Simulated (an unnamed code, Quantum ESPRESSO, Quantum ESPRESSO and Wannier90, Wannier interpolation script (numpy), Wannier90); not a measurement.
# Berry curvature and Hall response of FeGe

How large a transverse current does the Berry curvature of FeGe drive, and how does it follow the filling?

Calculated with Quantum ESPRESSO and Wannier90; PBE, plane waves, spinors with spin–orbit coupling; Wannier interpolation.

The database entry behind the starting cell differs from later determinations by our own check (about 0.2 % short), so it need not match the best structure at ambient conditions.

**1. Starting point**

The structure is cubic, space group P2_13 (No. 198). The conventional cell has a = 4.689 Å, b = 4.689 Å, c = 4.689 Å, α = 90.00°, β = 90.00°, γ = 90.00°. Nearest to Fe lie 7 Ge at 2.38 to 2.64 Å. Ge has 7 Fe at 2.38 to 2.64 Å nearest. Farther neighbours are not listed.

The cell is taken from the Crystallography Open Database. 

**2. SCF on spinors**

Anomalous and spin Hall currents need spin–orbit coupling here, so the states are spinors from the start. The run fixes the density and the energy scale for the windows of the Wannier step. With the coupling on, the direction of the moments lowers the symmetry and decides which components may be finite.

Starting order: parallel moments, majority spin along (0.71, 0.71, 0.00).

Input file scf.in:

```
&control
  calculation = 'scf', prefix = 'w', outdir = './tmp', pseudo_dir = './pseudo'
/
&system
  ibrav = 0, nat = 8, ntyp = 2
  ecutwfc = 68
  occupations = 'smearing', smearing = 'fd', degauss = 0.003675
  nbnd = 179
  noncolin = .true., lspinorb = .true.
  starting_magnetization(1) = 0.263, angle1(1) = 90.0000, angle2(1) = 45.0000
/
&electrons
  conv_thr = 1e-09, mixing_beta = 0.4, mixing_mode = 'plain', electron_maxstep = 100
/
CELL_PARAMETERS angstrom
 4.68900000 0.00000000 0.00000000
 0.00000000 4.68900000 0.00000000
 0.00000000 0.00000000 4.68900000
ATOMIC_SPECIES
 Fe 1.0 Fe.upf
 Ge 1.0 Ge.upf
ATOMIC_POSITIONS crystal
 Fe 0.13500000 0.13500000 0.13500000
 Fe 0.36500000 0.86500000 0.63500000
 Fe 0.63500000 0.36500000 0.86500000
 Fe 0.86500000 0.63500000 0.36500000
 Ge 0.84200000 0.84200000 0.84200000
 Ge 0.65800000 0.15800000 0.34200000
 Ge 0.34200000 0.65800000 0.15800000
 Ge 0.15800000 0.34200000 0.65800000
K_POINTS automatic
 4 4 4 0 0 0
```

Command:

```sh
OMP_NUM_THREADS=1 mpirun -n 8 pw.x -nk 8 -in scf.in > scf.out
```

What it wrote:

```text
[excerpt: banner, timings and solver notes left out]
Program PWSCF v.7.5 starts
     bravais-lattice index     =            0
     lattice parameter (alat)  =       8.8609  a.u.
     unit-cell volume          =     695.7245 (a.u.)^3
     number of atoms/cell      =            8
     number of atomic types    =            2
     number of electrons       =       120.00
     number of Kohn-Sham states=          179
     kinetic-energy cutoff     =      68.0000  Ry
     charge density cutoff     =     272.0000  Ry
     scf convergence threshold =      1.0E-09
     mixing beta               =       0.4000
     number of iterations used =            8  plain     mixing
     Exchange-correlation= PBE
                           (   1   4   3   4   0   0   0)
     Noncollinear calculation with spin-orbit
     celldm(1)=   8.860926  celldm(2)=   0.000000  celldm(3)=   0.000000
     celldm(4)=   0.000000  celldm(5)=   0.000000  celldm(6)=   0.000000
     crystal axes: (cart. coord. in units of alat)
               a(1) = (   1.000000   0.000000   0.000000 )
               a(2) = (   0.000000   1.000000   0.000000 )
               a(3) = (   0.000000   0.000000   1.000000 )
     reciprocal axes: (cart. coord. in units 2 pi/alat)
               b(1) = (  1.000000  0.000000  0.000000 )
               b(2) = (  0.000000  1.000000  0.000000 )
               b(3) = (  0.000000  0.000000  1.000000 )
     PseudoPot. # 1 for Fe read from file:
     ./pseudo/Fe.upf
     Pseudo is Norm-conserving + core correction, Zval = 16.0
     Generated using ONCVPSP code by D. R. Hamann
     PseudoPot. # 2 for Ge read from file:
     ./pseudo/Ge.upf
     Pseudo is Norm-conserving + core correction, Zval = 14.0
     Generated using ONCVPSP code by D. R. Hamann
     atomic species   valence    mass     pseudopotential
     Fe               16.00     1.00000     Fe( 1.00)
     Ge               14.00     1.00000     Ge( 1.00)
      2 Sym. Ops. (no inversion) found ( 1 have fractional translation)
   Cartesian axes
     site n.     atom                  positions (alat units)
         1        Fe     tau(   1) = (   0.1350000   0.1350000   0.1350000  )
         2        Fe     tau(   2) = (   0.3650000   0.8650000   0.6350000  )
         3        Fe     tau(   3) = (   0.6350000   0.3650000   0.8650000  )
         4        Fe     tau(   4) = (   0.8650000   0.6350000   0.3650000  )
         5        Ge     tau(   5) = (   0.8420000   0.8420000   0.8420000  )
         6        Ge     tau(   6) = (   0.6580000   0.1580000   0.3420000  )
[... cut ...]
   -34.3229 -34.3162 -34.2832 -34.2666 -34.0394 -34.0295 -34.0203 -33.9971
    -7.3993  -7.3968  -7.3903  -7.3875  -7.3853  -7.3839  -7.3799  -7.3783
    -7.3737  -7.3721  -7.3712  -7.3690  -7.3673  -7.3639  -7.3568  -7.3559
    -6.8300  -6.8276  -6.8242  -6.8225  -6.8178  -6.8152  -6.8113  -6.8090
    -6.8035  -6.8007  -6.7970  -6.7944  -6.7883  -6.7862  -6.7836  -6.7802
    -6.7692  -6.7676  -6.7658  -6.7638  -6.7590  -6.7537  -6.7523  -6.7498
     7.2383   7.2384   7.3309   7.3311   8.3224   8.3227   8.3842   8.3845
    11.5726  11.5729  11.6156  11.6157  12.7292  12.7295  12.8389  12.8393
    14.5419  14.5436  14.6280  14.6297  15.0588  15.0598  15.3180  15.3199
    15.3301  15.3307  15.4165  15.4180  15.9172  15.9186  15.9591  15.9618
    16.1573  16.1668  16.3172  16.3284  16.3941  16.3972  16.4684  16.4720
    17.1206  17.1228  17.1460  17.1486  17.3198  17.3393  17.3966  17.4132
    17.5383  17.5417  17.7425  17.7432  18.5664  18.5666  18.8870  18.8873
    19.9479  19.9481  20.3695  20.3697  21.3006  21.3015  21.7739  21.7741
    22.9428  22.9437  23.0643  23.0655  23.5531  23.5535  23.7565  23.7569
    24.5248  24.5252  24.5929  24.5931  25.2344  25.2346  25.4427  25.4428
    27.5179  27.5184  27.7403  27.7460  27.7877  27.7936  27.9645  27.9653
    28.9389  28.9392  29.0752  29.0754  29.4004  29.4008  29.5498  29.5500
    30.9762  30.9766  31.1002  31.1003  32.7863  32.7867  32.8498  32.8500
    33.4980  33.4983  33.6186
     the Fermi energy is    17.7160 ev
!    total energy              =   -1716.92552706 Ry
     estimated scf accuracy    <          6.2E-10 Ry
     smearing contrib. (-TS)   =      -0.00411442 Ry
     internal energy E=F+TS    =   -1716.92141264 Ry
     The total energy is F=E-TS. E is the sum of the following terms:
     one-electron contribution =    -647.65039594 Ry
     hartree contribution      =     416.81859677 Ry
     xc contribution           =    -317.21649113 Ry
     ewald contribution        =   -1168.87312234 Ry
     total magnetization       =     3.23     3.23    -0.00 Bohr mag/cell
     absolute magnetization    =     5.91 Bohr mag/cell
     convergence has been achieved in  23 iterations
     XML data file, charge density, pseudopotentials, collected wavefunctions
     Called by init_run:
     Called by electrons:
     Called by c_bands:
     Called by *egterg:
     Called by h_psi:
                                        0.00s GPU  (     534 calls)
     General routines
     Parallel routines
=------------------------------------------------------------------------------=
   JOB DONE.
=------------------------------------------------------------------------------=
=------------------------------------------------------------------------------=
   JOB DONE.
=------------------------------------------------------------------------------=
```

Elapsed: 15 min, on 8 MPI ranks of Arm Neoverse V1, shared host; 2 h of CPU time.

This step gave:

```yaml
fermi_energy: 17.72 eV
magnetization: 3.23, 3.23, 0 μB
absolute_magnetization: 5.91 μB
```

Spin moment in the sphere by atom:

```
atom  x (μB)  y (μB)  z (μB)  size
 Fe1    0.90    0.92    0.00  1.29
 Fe2    0.90    0.92    0.00  1.29
 Fe3    0.92    0.90    0.02  1.29
 Fe4    0.92    0.90   -0.02  1.29
 Ge5   -0.05   -0.05    0.00  0.06
 Ge6   -0.05   -0.05    0.00  0.06
 Ge7   -0.05   -0.05    0.00  0.06
 Ge8   -0.05   -0.05    0.00  0.06
```

The run ends ferromagnetic, in the typed pattern.

**3. Reference path**

A path that lies mostly off the mesh serves as the test of the interpolation.

Input file bands.in:

```
&control
  calculation = 'bands', prefix = 'w', outdir = './tmp', pseudo_dir = './pseudo', verbosity = 'low'
/
&system
  ibrav = 0, nat = 8, ntyp = 2
  ecutwfc = 68
  occupations = 'smearing', smearing = 'fd', degauss = 0.003675
  nbnd = 179
  noncolin = .true., lspinorb = .true.
  starting_magnetization(1) = 0.263, angle1(1) = 90.0000, angle2(1) = 45.0000
/
&electrons
  conv_thr = 1e-09, mixing_beta = 0.4, mixing_mode = 'plain', electron_maxstep = 100, diago_full_acc = .true.
/
CELL_PARAMETERS angstrom
 4.68900000 0.00000000 0.00000000
 0.00000000 4.68900000 0.00000000
 0.00000000 0.00000000 4.68900000
ATOMIC_SPECIES
 Fe 1.0 Fe.upf
 Ge 1.0 Ge.upf
ATOMIC_POSITIONS crystal
 Fe 0.13500000 0.13500000 0.13500000
 Fe 0.36500000 0.86500000 0.63500000
 Fe 0.63500000 0.36500000 0.86500000
 Fe 0.86500000 0.63500000 0.36500000
 Ge 0.84200000 0.84200000 0.84200000
 Ge 0.65800000 0.15800000 0.34200000
 Ge 0.34200000 0.65800000 0.15800000
 Ge 0.15800000 0.34200000 0.65800000
K_POINTS crystal_b
6
 0.00000000 0.00000000 0.00000000 10
 0.00000000 0.50000000 0.00000000 10
 0.50000000 0.50000000 0.00000000 10
 0.00000000 0.00000000 0.00000000 10
 0.50000000 0.50000000 0.50000000 10
 0.00000000 0.50000000 0.00000000 10
```

Command:

```sh
OMP_NUM_THREADS=1 mpirun -n 8 pw.x -nk 8 -in bands.in > bands.out
```

What it wrote:

```text
[excerpt: banner, timings and solver notes left out]
[banner, memory and clock lines left out]
     bravais-lattice index     =            0
     lattice parameter (alat)  =       8.8609  a.u.
     unit-cell volume          =     695.7245 (a.u.)^3
     number of atoms/cell      =            8
     number of atomic types    =            2
     number of electrons       =       120.00
     number of Kohn-Sham states=          179
     kinetic-energy cutoff     =      68.0000  Ry
     charge density cutoff     =     272.0000  Ry
     Exchange-correlation= PBE
[...]
19.4513  19.4614  19.5933  19.6082  21.2248  21.2458  21.6094  21.6434
    21.6895  21.7180  22.0743  22.1025  22.1596  22.1769  22.4657  22.4935
    23.4498  23.4506  23.7047  23.7051  24.3121  24.3189  24.4944  24.4999
    26.9274  26.9335  27.0004  27.0070  28.6934  28.6936  28.7657  28.7681
    29.2585  29.2645  29.2972  29.3056  31.3095  31.3355  31.4136  31.4411
    33.0920  33.0973  33.1613  33.1666  34.2464  34.2714  34.3324  34.3601
    34.8843  34.8909  34.9060
     XML data file, pseudopotentials, collected wavefunctions
                                        0.00s GPU  (     406 calls)
                                        0.00s GPU  (     406 calls)
```

The job ended after 7.7 min (8 MPI ranks).

**4. Non-self-consistent run**

This interface needs every point of a uniform mesh, without symmetry, and many empty states for the outer window.

Input file nscf.in:

```
&control
  calculation = 'nscf', prefix = 'w', outdir = './tmp', pseudo_dir = './pseudo', verbosity = 'low'
/
&system
  ibrav = 0, nat = 8, ntyp = 2
  ecutwfc = 68
  occupations = 'smearing', smearing = 'fd', degauss = 0.003675
  nbnd = 282
  noncolin = .true., lspinorb = .true.
  starting_magnetization(1) = 0.263, angle1(1) = 90.0000, angle2(1) = 45.0000
  nosym = .true., noinv = .true.
/
&electrons
  conv_thr = 1e-09, mixing_beta = 0.4, mixing_mode = 'plain', electron_maxstep = 100, diago_full_acc = .true.
/
CELL_PARAMETERS angstrom
 4.68900000 0.00000000 0.00000000
 0.00000000 4.68900000 0.00000000
 0.00000000 0.00000000 4.68900000
ATOMIC_SPECIES
 Fe 1.0 Fe.upf
 Ge 1.0 Ge.upf
ATOMIC_POSITIONS crystal
 Fe 0.13500000 0.13500000 0.13500000
 Fe 0.36500000 0.86500000 0.63500000
 Fe 0.63500000 0.36500000 0.86500000
 Fe 0.86500000 0.63500000 0.36500000
 Ge 0.84200000 0.84200000 0.84200000
 Ge 0.65800000 0.15800000 0.34200000
 Ge 0.34200000 0.65800000 0.15800000
 Ge 0.15800000 0.34200000 0.65800000
K_POINTS crystal
27
 0.0000000000 0.0000000000 0.0000000000 0.03703704
 0.0000000000 0.0000000000 0.3333333333 0.03703704
 0.0000000000 0.0000000000 0.6666666667 0.03703704
 ... (the rest of the uniform mesh)
```

Command:

```sh
OMP_NUM_THREADS=1 mpirun -n 8 pw.x -nk 8 -in nscf.in > nscf.out
```

What it wrote:

```text
[excerpt: banner, timings and solver notes left out]
[banner, memory and clock lines left out]
     bravais-lattice index     =            0
     lattice parameter (alat)  =       8.8609  a.u.
     unit-cell volume          =     695.7245 (a.u.)^3
     number of atoms/cell      =            8
     number of atomic types    =            2
     number of electrons       =       120.00
     number of Kohn-Sham states=          282
     kinetic-energy cutoff     =      68.0000  Ry
     charge density cutoff     =     272.0000  Ry
[...]
50.6249  50.6427  50.7825  50.8607  51.3791  51.5279  51.7062  51.7926
    53.2693  53.2874  53.6334  53.6447  54.0226  54.0408  54.3569  54.3765
    54.5363  54.5536  55.1334  55.1510  55.4114  55.4508  56.0016  56.0251
    56.2313  56.2665  56.2930  56.3272  56.3456  56.4006  56.7873  56.8820
    57.1233  57.1389
     the Fermi energy is    17.7055 ev
     (compare with:    17.7160 eV, computed in scf)
     XML data file, pseudopotentials, collected wavefunctions
                                        0.00s GPU  (     168 calls)
                                        0.00s GPU  (     168 calls)
```

Run time: 7.4 min. Hardware: 8 MPI ranks.

**5. Overlaps, projections and spin matrices**

Overlaps between neighbouring points give spreads and the position operator; the spin matrices serve the spin current.

Input file pw2wan.in:

```
&inputpp
  outdir = './tmp', prefix = 'w', seedname = 'w'
  write_mmn = .true., write_amn = .true., write_spn = .true., spn_formatted = .true.
/
```

Command:

```sh
OMP_NUM_THREADS=1 mpirun -n 8 pw2wannier90.x -in pw2wan.in > pw2wannier90.out
```

What it wrote:

```text
[excerpt: banner, timings and solver notes left out]
[banner, memory and clock lines left out]
     Reading nscf_save data
     ./tmp/w.save/
     IMPORTANT: XC functional enforced from input :
     Exchange-correlation= PBE
                           (   1   4   3   4   0   0   0)
     Any further DFT definition will be discarded
     Please, verify this is what you really want
     Reading collected, re-writing distributed wavefunctions
      Spin CASE ( non-collinear )
  Wannier mode is: standalone
  -----------------
  *** Reading nnkp
  -----------------
[...]
0.135000    0.135000    0.135000  1  1  1    1.000000
[... cut ...]
  *** Compute  A projections
  Number of local k points =       27
  AMN calculated
  ---------------
  *** Compute  M
  ---------------
  Number of local k points =       27
  MMN calculated
  ------------------
  *** Compute  Spin
  ------------------
  Number of local k points =       27
  SPIN calculated
  *** Orbital terms are not computed
  *** SHC terms are not computed
  ----------------
  *** Write bands
  ----------------
  *** Plot info is not printed
  *** Parity info is not printed
  ------------
  *** Stop pp
  ------------
     Internal routines:
     Internal routines:
```

It took 50 s on 8 MPI ranks.

**6. Wannier90**

The subspace is chosen for smoothness across the zone with the frozen states kept; with no localisation steps the functions are the projections of the trial orbitals on that subspace.

Input file w.win:

```
num_wann = 104
num_bands = 210
exclude_bands = 1-72
dis_win_max = 55.88
dis_froz_max = 19.72
dis_num_iter = 100
dis_conv_tol = 1e-7
dis_mix_ratio = 0.8
num_iter = 0
conv_tol = 1e-6
conv_window = 4
num_print_cycles = 50
guiding_centres = true
spinors = true
spn_formatted = true
write_u_matrices = true
begin projections
f=0.135000,0.135000,0.135000:s;p;d
f=0.365000,0.865000,0.635000:s;p;d
f=0.635000,0.365000,0.865000:s;p;d
f=0.865000,0.635000,0.365000:s;p;d
f=0.842000,0.842000,0.842000:s;p
f=0.658000,0.158000,0.342000:s;p
f=0.342000,0.658000,0.158000:s;p
f=0.158000,0.342000,0.658000:s;p
end projections
begin unit_cell_cart
ang
 4.68900000 0.00000000 0.00000000
 0.00000000 4.68900000 0.00000000
 0.00000000 0.00000000 4.68900000
end unit_cell_cart
begin atoms_frac
Fe 0.13500000 0.13500000 0.13500000
Fe 0.36500000 0.86500000 0.63500000
Fe 0.63500000 0.36500000 0.86500000
Fe 0.86500000 0.63500000 0.36500000
Ge 0.84200000 0.84200000 0.84200000
Ge 0.65800000 0.15800000 0.34200000
Ge 0.34200000 0.65800000 0.15800000
Ge 0.15800000 0.34200000 0.65800000
end atoms_frac
mp_grid = 3 3 3
begin kpoints
 0.0000000000 0.0000000000 0.0000000000
 0.0000000000 0.0000000000 0.3333333333
 0.0000000000 0.0000000000 0.6666666667
 ... (the rest of the uniform mesh)
end kpoints
```

Command:

```sh
OMP_NUM_THREADS=1 mpirun -n 8 wannier90.x w > wannier90.out
```

What it wrote:

```text
[excerpt: banners, tables of k-points and intermediate centres left out]
                                    SYSTEM
                                    ------
                              Lattice Vectors (Ang)
                    a_1     4.689000   0.000000   0.000000
                    a_2     0.000000   4.689000   0.000000
                    a_3     0.000000   0.000000   4.689000
                   Unit Cell Volume:     103.09573  (Ang^3)
                        Reciprocal-Space Vectors (Ang^-1)
                    b_1     1.339984   0.000000   0.000000
                    b_2     0.000000   1.339984   0.000000
                    b_3     0.000000   0.000000   1.339984
 *----------------------------------------------------------------------------*
 |   Site       Fractional Coordinate          Cartesian Coordinate (Ang)     |
 +----------------------------------------------------------------------------+
 | fe   1   0.13500   0.13500   0.13500   |    0.63301   0.63301   0.63301    |
 | fe   2   0.36500   0.86500   0.63500   |    1.71148   4.05598   2.97751    |
 | fe   3   0.63500   0.36500   0.86500   |    2.97751   1.71148   4.05598    |
 | fe   4   0.86500   0.63500   0.36500   |    4.05598   2.97751   1.71148    |
 | ge   1   0.84200   0.84200   0.84200   |    3.94814   3.94814   3.94814    |
[... cut ...]
  WF centre and spread   86  (  3.052624,  0.835302,  1.674889 )     1.36070010
  WF centre and spread   87  (  3.013925,  0.708120,  1.508983 )     1.36068442
  WF centre and spread   88  (  3.014111,  0.708145,  1.509493 )     1.36074238
  WF centre and spread   89  (  1.602628,  3.086363,  0.741848 )     1.32243567
  WF centre and spread   90  (  1.602634,  3.086385,  0.741893 )     1.32254409
  WF centre and spread   91  (  1.509648,  3.013945,  0.708187 )     1.36069781
  WF centre and spread   92  (  1.508890,  3.014180,  0.708075 )     1.36069933
  WF centre and spread   93  (  1.636323,  3.179629,  0.669323 )     1.36067673
  WF centre and spread   94  (  1.636470,  3.179908,  0.669687 )     1.36074319
  WF centre and spread   95  (  1.674982,  3.052717,  0.834954 )     1.36072603
  WF centre and spread   96  (  1.674993,  3.052569,  0.835545 )     1.36074386
  WF centre and spread   97  (  0.741866,  1.602615,  3.086393 )     1.32254409
  WF centre and spread   98  (  0.741872,  1.602637,  3.086348 )     1.32243567
  WF centre and spread   99  (  0.835610,  1.674820,  3.052575 )     1.36069933
  WF centre and spread  100  (  0.834852,  1.675055,  3.052687 )     1.36069781
  WF centre and spread  101  (  0.708030,  1.509092,  3.014187 )     1.36074319
  WF centre and spread  102  (  0.708177,  1.509371,  3.013823 )     1.36067673
  WF centre and spread  103  (  0.669507,  1.636431,  3.180045 )     1.36074386
  WF centre and spread  104  (  0.669518,  1.636283,  3.179454 )     1.36072603
  Sum of centres and spreads (243.828000,243.828000,243.828017 )   127.87215575
         Spreads (Ang^2)       Omega I      =    71.640446988
        ================       Omega D      =     0.003666443
                               Omega OD     =    56.228042759
    Final Spread (Ang^2)       Omega Total  =   127.872156190
 Writing checkpoint file w.chk... done
 *---------------------------------------------------------------------------*
 |                               PLOTTING                                    |
 *---------------------------------------------------------------------------*
 *===========================================================================*
 *===========================================================================*
 All done: wannier90 exiting
```

Wannier90's subspace iteration was stopped at its cap, which is common practice; the check of the interpolation is the first test of the model.

This step gave:

```
gauge-invariant spread : 71.64 Å²
diagonal spread        : 0.003666 Å²
off-diagonal spread    : 56.23 Å²
total spread           : 127.9 Å²
```

(Part 1 of 4 ends here.)

[Logs and program files are shortened in this print: banners, set-up blocks, solver, clock and traceback lines can be left out without a mark of their own.]

[Logs are printed without paths, hosts, clocks, repeated set-up lines and the standing remarks that a program may print on its own settings, such as how far it seeks lower states.]

[Hosts, paths, dates, database ids (printed as entryN), source tags and the programs' standing remarks are cut or masked in the printed files.]

[Where a cell is said to come from a database of computed structures, the database is the Materials Project.]

[Lattice constants of own cells that a recipe calls measured were typed without a cited source.]
